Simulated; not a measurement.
**In2O3 (R-3c):Ga_In, thermodynamic levels from a 80-atom cell**

Charge states of Ga_In in In2O3 (R-3c), set against the band edges. Model: a cell of 80 host atoms with 1 In taken out and 1 Ga put in.

Program: an electronic-structure code. Level of theory: place-levels on r2SCAN runs: charge-transition levels and formation energies with image-charge correction and potential alignment at the atomic sites; PAW set soft_1. Results are calculated unless marked as measured.

The experiments to compare with:

“Fabrication and performance enhancement of an In2O3/BiVO4 heterojunction for N-butanol gas sensing applications” (2024, pmc:11650617) reports for In2O3, rhombohedral (corundum-type), from the matched diffraction card and hexagonal indexing, by UV-visible absorption, Tauc-type extrapolation (hydrothermally grown microspheres, annealed at 400 C): band gap (optical gap from linear extrapolation of the absorption edge) 3.08 eV [Tauc-type extrapolation of powder absorption edge; transition type (direct or indirect) …].

This is a report of a sequence of runs, with most program output left out.

In doubt: warnings of the run leave room for a lower electronic state (in some of the runs), so energies may not be the lowest and differences between runs may mislead.

## 1. Set-up

The cell holds 80 atoms: 31 In, 1 Ga and 48 O. Its edges and angles: a = 11.607 Å, b = 11.607 Å, c = 11.607 Å, α = 56.7°, β = 56.7°, γ = 56.7°. It derives from In2O3 (space group R-3c). Nearest the centre at fractional (0.429, 0.429, 0.429): Ga2 at 0.00 Å, O50 at 2.13 Å, O28 at 2.13 Å, O19 at 2.13 Å, O27 at 2.26 Å, O16 at 2.26 Å, O45 at 2.26 Å, In1 at 3.12 Å.

Known beforehand: the electronic dielectric constant, (5.22, 5.22, 4.98), and the static one, (12.14, 12.14, 15.15), computed on the host (DFPT, PBEsol, on the r2SCAN cell), and a cell off the functional's own equilibrium shifts the ionic part.

The cell's shortest repeat is 11.0 Å.

## 2. Charge states

Levels follow from differences of total energies between charge states, each relaxed by itself.

Random displacements of about 0.05 Å break the site symmetry at the start, so that the relaxation can reach a distorted minimum if there is one. Forces are taken at one point at (¼, ¼, ¼). The cell holds 1 electron more than the neutral one, with a uniform background that keeps it neutral on the whole. The electron count is odd, so at least one spin is unpaired; this run locks the moment at 1 μB.

The sampling was tested on the host first: at the k-points planned (1x1x1 shifted 0.25 0.25 0.25) its energy lies 0.006 eV an atom from the dense-mesh value, under the bound of 0.02 eV set for this test; that bounds the host's error, not the defect's.

One state's input; the others differ in charge, spin, start and seed, and in occupations where the table says so.

Input file qm1_M1.relax/input.yaml:

```yaml
crystal:
  lattice:
    - [5.50869548, 3.18044685, 9.70899349]
    - [-5.50869548, 3.18044685, 9.70899349]
    - [0.0, -6.36089361, 9.70899352]
  atoms:
    - { symbol: In, position: [0.32146711, 0.32146711, 0.32146711] }
    - { symbol: Ga, position: [0.42853289, 0.42853289, 0.42853289] }
[... 8 atom lines left out ...]
    - { symbol: In, position: [0.32146711, 0.32146711, 0.82146711] }
[... 4 atom lines left out ...]
    - { symbol: O, position: [0.375, 0.22670556, 0.52329444] }
[... 1 atom line left out ...]
    - { symbol: O, position: [0.47670556, 0.125, 0.77329444] }
    - { symbol: O, position: [0.27329444, 0.47670556, 0.625] }
[... 1 atom line left out ...]
    - { symbol: In, position: [0.32146711, 0.82146711, 0.32146711] }
[... 5 atom lines left out ...]
    - { symbol: O, position: [0.22670556, 0.52329444, 0.375] }
    - { symbol: O, position: [0.47670556, 0.625, 0.27329444] }
[... 1 atom line left out ...]
    - { symbol: O, position: [0.125, 0.77329444, 0.47670556] }
[... 3 atom lines left out ...]
    - { symbol: In, position: [0.07146711, 0.57146711, 0.57146711] }
[... 1 atom line left out ...]
    - { symbol: O, position: [0.375, 0.72670556, 0.52329444] }
[... 4 atom lines left out ...]
    - { symbol: In, position: [0.82146711, 0.32146711, 0.32146711] }
[... 3 atom lines left out ...]
    - { symbol: O, position: [0.52329444, 0.375, 0.22670556] }
[... 3 atom lines left out ...]
    - { symbol: O, position: [0.77329444, 0.47670556, 0.125] }
    - { symbol: O, position: [0.625, 0.27329444, 0.47670556] }
[... 3 atom lines left out ...]
    - { symbol: In, position: [0.57146711, 0.07146711, 0.57146711] }
    - { symbol: O, position: [0.52329444, 0.375, 0.72670556] }
[... 8 atom lines left out ...]
    - { symbol: In, position: [0.57146711, 0.57146711, 0.07146711] }
[... 2 atom lines left out ...]
    - { symbol: O, position: [0.72670556, 0.52329444, 0.375] }
[... 12 atom lines left out ...]
    - { symbol: O, position: [0.625, 0.77329444, 0.97670556] }
  host:
    repeats: [2, 2, 2]
    atoms:
      - { symbol: In, position: [0.64293421, 0.64293421, 0.64293421] }
      - { symbol: In, position: [0.85706579, 0.85706579, 0.85706579] }
      # ... 8 more atoms of the perfect host
total_charge: -1
basis:
  ecutwfc: 500
  xc_grid: 2
hamiltonian:
  xc: r2scan
  pseudopotentials: { kind: paw, paw: { folder: soft_1 } }
kpoints:
  mp_grid: { grid: [1, 1, 1], shift: [0.25, 0.25, 0.25] }
magnetization:
  spin_polarized: true
  initial_magnetization: 1
  spin_locking: { lock_magnetization: hard }
scf:
  occupations: { method: fixed }
  max_iter: 80
output:
  forces: true
  charged_corrections:
    epsilon: [5.22, 5.22, 4.98]
    static_epsilon: [12.14, 12.14, 15.15]
    defect_position: [0.428533, 0.428533, 0.428533]
relax:
  f_tol: 0.02
  max_steps: 80
  random_displacement: { amplitude: 0.05, seed: 2019 }
checkpoint:
  write: "../qm1_M1.relax.run"
  compress: false
  write_wavefunctions: true
  write_every: 100000
```

Launch:

```console
$ dft run input.yaml --threads 8 --pin off --max-ram 15073MiB --backend cpu --events-out ev --progress --plain --runs-dir out
```

The relaxed structure is kept and the sampling changed to a 2×2×2 shifted mesh.

The run of this state that the levels use, under r2SCAN:

Input file qm1_M1.point/input.yaml:

```yaml
crystal:
  checkpoint: "../qm1_M1.relax.run"
  host: checkpoint
total_charge: -1
basis:
  ecutwfc: 500
  xc_grid: 2
hamiltonian:
  xc: r2scan
  pseudopotentials: { kind: paw, paw: { folder: soft_1 } }
kpoints:
  mp_grid: { grid: [2, 2, 2], shift: [0.5, 0.5, 0.5] }
magnetization:
  spin_polarized: true
  initial_magnetization: 1
  spin_locking: { lock_magnetization: hard }
scf:
  occupations: { method: fermi_dirac, width: 0.01 }
  max_iter: 80
output:
  forces: true
  eigenvalues: true
  charged_corrections:
    epsilon: [5.22, 5.22, 4.98]
    static_epsilon: [12.14, 12.14, 15.15]
    defect_position: [0.428533, 0.428533, 0.428533]
  eigenstates: { localisation: true }
  populations: true
  efg: {}
  band_densities: [{ bands: [v1, v1] }, { bands: [c1, c1] }]
  write_density: true
  write_potential: true
  volumetric_format: npy
checkpoint:
  read: "../qm1_M1.relax.run"
  write: "../qm1_M1.point.run"
  compress: false
  write_wavefunctions: false
  write_every: 100000
```

Relaxations under r2SCAN at one point at (¼, ¼, ¼); times on 8 threads of Arm Neoverse V1, shared host:

```
charge  moment (μB)  occupations    outcome  steps  largest displacement against the far atoms (Å)     time
    −1            1        fixed  converged      5                                            0.17  5.5 min
     0            0        fixed  converged      5                                            0.17  2.5 min
    +1            1        fixed  converged      9                                            0.18   13 min
```

Single points under r2SCAN at a 2×2×2 shifted mesh; times on 8 threads of Arm Neoverse V1, shared host:

```
charge  moment (μB)  occupations    outcome     time
    −1            1  fermi-dirac  converged  5.4 min
     0            0  fermi-dirac  converged  2.4 min
    +1            1  fermi-dirac  converged  7.7 min
```

Distances (Å) from Ga2 to the nearest atoms after relaxation with r2SCAN:

```
charge  moment (μB)      1.      2.      3.      4.      5.      6.
    −1            1  O 1.98  O 1.98  O 1.98  O 2.15  O 2.15  O 2.15
     0            0  O 1.98  O 1.98  O 1.98  O 2.15  O 2.15  O 2.15
    +1            1  O 1.97  O 1.98  O 1.98  O 2.14  O 2.14  O 2.14
```

## 3. place-levels, r2SCAN

A charged cell interacts with its images and the background, and its potential has another zero than the host's. place-levels removes the first by a point-charge model, screened by the static dielectric constant since the ions have relaxed around the charge, and the second by comparing potentials at atoms far from the defect.

The host is a run of the defect-free crystal in the same cutoffs, grids and k-points, so that basis and sampling errors cancel in part in the differences. The host is run in a cell of 10 atoms on a matching mesh. Its band edges are searched through the zone by a band path, so the gap is smaller than, or equal to, that on the mesh. Chemical potentials are energies per atom of In (body-centred tetragonal) and Ga (alpha-Ga (Cmce)), run with the same functional and cutoff.

Input file levels.point.yaml:

```yaml
host:
  run: host.point.run
states: [qm1_M1.point.run, q0.point.run, qp1_M1.point.run]
geometry_from:
  qm1_M1.point.run: qm1_M1.relax.run
  q0.point.run: q0.relax.run
  qp1_M1.point.run: qp1_M1.relax.run
  host.point.run: host.relax.run
chemical_potentials:
  In:
    energy: -5611.882005
    dataset: <sha256 of the dataset>
  Ga:
    energy: -3790.270342
    dataset: <sha256 of the dataset>
epsilon: [5.22, 5.22, 4.98]
static_epsilon: [12.14, 12.14, 15.15]
vertical:
  - { from: qm1_M1.point.run, to: qm1_M1.point_neutral.run }
  - { from: qp1_M1.point.run, to: qp1_M1.point_neutral.run }
```

Launch:

```console
$ dft place-levels levels.point.yaml -- --threads 8 --pin off --max-ram 15073MiB
```

It took 0.42 s on 8 threads of Arm Neoverse V1, shared host.

Levels between the charges placed, in eV above the valence top:

```
        gap (eV)  (+1/0)  (0/−1)
r2SCAN      1.80    0.00    1.81
```

Corrections by state:

```
charge  moment (μB)  image terms and alignment (eV)  band filling (eV)                                  ε used  over the lowest of its charge, as the program ranks them, band filling apart (eV)
    +1          1.0                          -0.026             -0.095  principal values (12.14, 12.14, 15.15)                                                                              0.000
     0          0.0                           0.000                  -                                       -                                                                              0.000
    −1          1.0                           0.214             -1.257  principal values (12.14, 12.14, 15.15)                                                                              0.000
```

The charged structures listed were also run neutral, and place-levels reads from each pair, by the potential or the spins, how wide the charge is by which they differ; that can be the carrier of either run.

```
charge  rms radius (Å)  spread where it is widest against the cell (Å)  wide from (Å)  reading
    +1             4.9                                            2.93           1.57     wide
    −1             7.3                                            4.21           1.57     wide
```

The neutral runs of these pairs need not share the spin of the lowest neutral state, and very wide values only mean spread over the cell.

From the program's caveats on the states, each cut to its opening words:

- charge +1 (1 μB): it parts from the run at its places by a charge that spreads by about 2.9 Å along one vector (1.6 Å or more is wide), by its potential at epsilon [5.22, 5.22, [...]
- charge +1 (1 μB): a band-filling correction moves a carrier to the host's band edge, which changes its energy by -0.095 eV
- charge +1 (1 μB), −1 (1 μB): flagged: stability check not made
- charge −1 (1 μB): it parts from the run at its places by a charge that spreads by about 4.2 Å along one vector (1.6 Å or more is wide), by its potential at epsilon [5.22, 5.22, [...]
- charge −1 (1 μB): a band-filling correction moves a carrier to the host's band edge, which changes its energy by -1.257 eV
- charge −1 (1 μB): its moments are held at its close (magnetization.spin_locking), by a field of 0.490 eV a Bohr magneton, and its energy and levels are of the state that this [...]

The host's formation energy from the elements is -1.822 eV per atom; it sets how far the chemical potentials can move.

Formation energies (eV), In-rich (Δμ(In) = 0.00 eV, Δμ(O) = -3.04 eV, Δμ(Ga) = 0.00 eV):

```
charge  Fermi level at the valence top  at the conduction bottom
    +1                           -0.17                      1.63
     0                           -0.17                     -0.17
    −1                            1.65                     -0.15
```

Formation energies (eV), O-rich (Δμ(O) = 0.00 eV, Δμ(In) = -4.56 eV, Δμ(Ga) = 0.00 eV):

```
charge  Fermi level at the valence top  at the conduction bottom
    +1                           -4.72                     -2.92
     0                           -4.72                     -4.72
    −1                           -2.91                     -4.71
```

## 4. Effect of the sampling

The relaxations' own energies give the levels at their sampling, for comparison.

Input file levels.relax_mesh.yaml:

```yaml
host:
  run: host.relax.run
states: [qm1_M1.relax.run, q0.relax.run, qp1_M1.relax.run]
chemical_potentials:
  In:
    energy: -5611.882005
    dataset: <sha256 of the dataset>
  Ga:
    energy: -3790.270342
    dataset: <sha256 of the dataset>
```

Launch:

```console
$ dft place-levels levels.relax_mesh.yaml -- --threads 8 --pin off --max-ram 15073MiB
```

Wall time 0.14 s (8 threads).

Levels between neighbouring charges, in eV above the valence top:

```
                        gap (eV)  (+1/0)  (0/−1)
one point at (¼, ¼, ¼)      1.80    0.00    1.81
  a 2×2×2 shifted mesh      1.80    0.00    1.81
```

Going from one point at (¼, ¼, ¼) to a 2×2×2 shifted mesh moves formation energies against the elements by up to 0.01 eV; band-filling terms, which differ between samplings, are in these energies.

## 5. What came out

| Quantity | Value |
| --- | --- |
| gap of the host | 1.80 eV (r2SCAN) |
| level (plus 1/0) | 0.00 eV above the valence top (-0.09 eV above the valence top without the band-filling term) |
| level (0/minus 1) | 1.81 eV above the valence top, past the conduction bottom (3.07 eV above the valence top without the band-filling term) |
| lowest of the charges placed, just above the valence top (0.02 eV) | 0 |
| lowest of the charges placed, just below the conduction bottom (0.02 eV) | 0 |
| lowest formation energy at mid-gap of the charges run, In-rich | -0.17 eV |
| lowest formation energy at mid-gap of the charges run, O-rich | -4.72 eV |

What this shows: Of the charges placed (−1, 0 and +1), 0 is the lowest from 0.02 eV above the valence top to 0.02 eV below the conduction bottom, a gap of 1.80 eV. States placed: +1 at 1 μB; 0 at 0 μB; −1 at 1 μB. Other spin states or structures, where not listed, weren't placed. The program finds carriers beyond a band edge of the host and adds a band-filling term at charge −1 (-1.26 eV) and +1 (-0.09 eV); steps to such a charge show no bound level, and a defect level inside a band would be read the same way. Ga is taken at its element; compounds, which aren't counted here, bound the chemical potentials and would shift these formation energies. The lowest formation energy (In-rich and O-rich) is negative across the gap, so the defect would form by itself: these chemical potentials lie beyond what competing compounds allow, or the host is unstable against it. Going from one point at (¼, ¼, ¼) to a 2×2×2 shifted mesh moves formation energies against the elements by up to 0.01 eV; band-filling terms, which differ between samplings, are in these energies. What this leaves open: r2SCAN makes the gap too small and tends to spread out bound carriers; where a gas molecule sets a chemical potential or the host's formation energy, its binding is uncorrected; spin–orbit coupling, which can matter with heavy atoms, is left out.

Comparison with the measured values:

| quantity | measured | r2SCAN |
| --- | --- | --- |
| band gap (least gap of the host; the measured gap is an optical one, which needn't be the least gap) (eV) | 3.08 | 1.80 (-1.28 eV) |

Measured values from pmc:11650617 (2024).

How well it matches: The band gap is off by -1.28 eV. Local and semilocal functionals usually give gaps below the measured ones. An optical gap can lie under the band gap by the exciton's binding. Spin-orbit coupling, left out here, can change the gap with such heavy elements. Zero-point and thermal motion shift the measured gap.

[Logs are printed without paths, hosts, clocks, repeated set-up lines and the standing remarks that a program may print on its own settings, such as how far it seeks lower states.]

[Hosts, paths, dates, database ids (printed as entryN), source tags and the programs' standing remarks are cut or masked in the printed files.]

[Where a table of states has a column of steps, it counts the stored structures, which are thinned; the runs took as many ionic steps or more.]

[A defect's name tells the site on which it was built; relaxed atoms can leave that site.]

[For some hosts the program warned that the k-mesh of the response run may be too coarse for force constants and the static dielectric constant; such warnings are not shown here.]
